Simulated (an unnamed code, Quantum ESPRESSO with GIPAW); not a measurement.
# SiO2: reducing one 17O shielding tensor by hand

A GIPAW calculation (PBEsol, plane-wave PAW, Quantum ESPRESSO with GIPAW in a patched development version; no macroscopic shape term) gives this shielding tensor, in ppm and Cartesian axes, for one O site of SiO2 (atom 3; bridging Si-O-Si, 138°; site symmetry 2):

```
    178.95        0.00        0.00
      0.00      230.24      -38.15
      0.00      -36.20      205.17
```

The cell is the I-42d form of a database entry, static and at 0 K.

**Task.** Find the isotropic shielding, the principal values, span and skew, and the reduced anisotropy and asymmetry.

1. The isotropic value is a third of the trace: (178.95 + 230.24 + 205.17) / 3 = 204.8 ppm.

2. Line positions depend to first order on the symmetric part alone, (σ + σᵀ)/2. The antisymmetric part, at most 1.0 ppm here, drops out. Less the isotropic value, the symmetric part is

```
    -25.84        0.00        0.00
      0.00       25.45      -37.17
      0.00      -37.17        0.38
```

3. For this traceless matrix D, let p = tr(D²)/6 = 679.9 and q = det(D)/2 = 17727. With φ = arccos(q / p^(3/2)) / 3 = 0.30°, the eigenvalues are 2√p cos(φ + 120°·m): 52.1, -25.8 and -26.3. So σ11 = 178.5, σ22 = 178.9 and σ33 = 256.9 ppm.

4. Span Ω = σ33 − σ11 = 78.5 ppm. Skew κ = 3(σ_iso − σ22)/Ω = 0.99.

5. In the Haeberlen order, zz is the value farthest from σ_iso (256.9), yy the nearest (178.9). The reduced anisotropy is σ_zz − σ_iso = 52.1 ppm and η = (σ_yy − σ_xx)/(σ_zz − σ_iso) = 0.01.

6. From the shielding alone, a static powder pattern of a rigid site is 78.5 ppm wide, with its peak 78.0 ppm from the most shielded edge; the quadrupolar coupling of this nucleus reshapes it and can swamp it.

Wall times in the study that this comes from, which may hold more runs than are used here (PBEsol, SiO2, 6 atoms, k-mesh 5×5×5, cutoff 55 Ry), all on 4 MPI ranks of Arm Neoverse N1, shared host:

| program | run | wall time |
| --- | --- | --- |
| Quantum ESPRESSO's pw.x | SCF | 83 s |
| Quantum ESPRESSO's gipaw.x | NMR shieldings | 5.4 min |

Each time is that of one step. Some steps read the files of earlier runs, which need not all be listed here.

[Banner, clock, file and message-heading lines were taken out of the pw.x and gipaw.x logs.]

[Logs are printed without paths, hosts, clocks, repeated set-up lines and the standing remarks that a program may print on its own settings, such as how far it seeks lower states.]

[Hosts, paths, dates, database ids (printed as entryN), source tags and the programs' standing remarks are cut or masked in the printed files.]

[This study's Quantum ESPRESSO runs used a patched development version (8.0dev).]
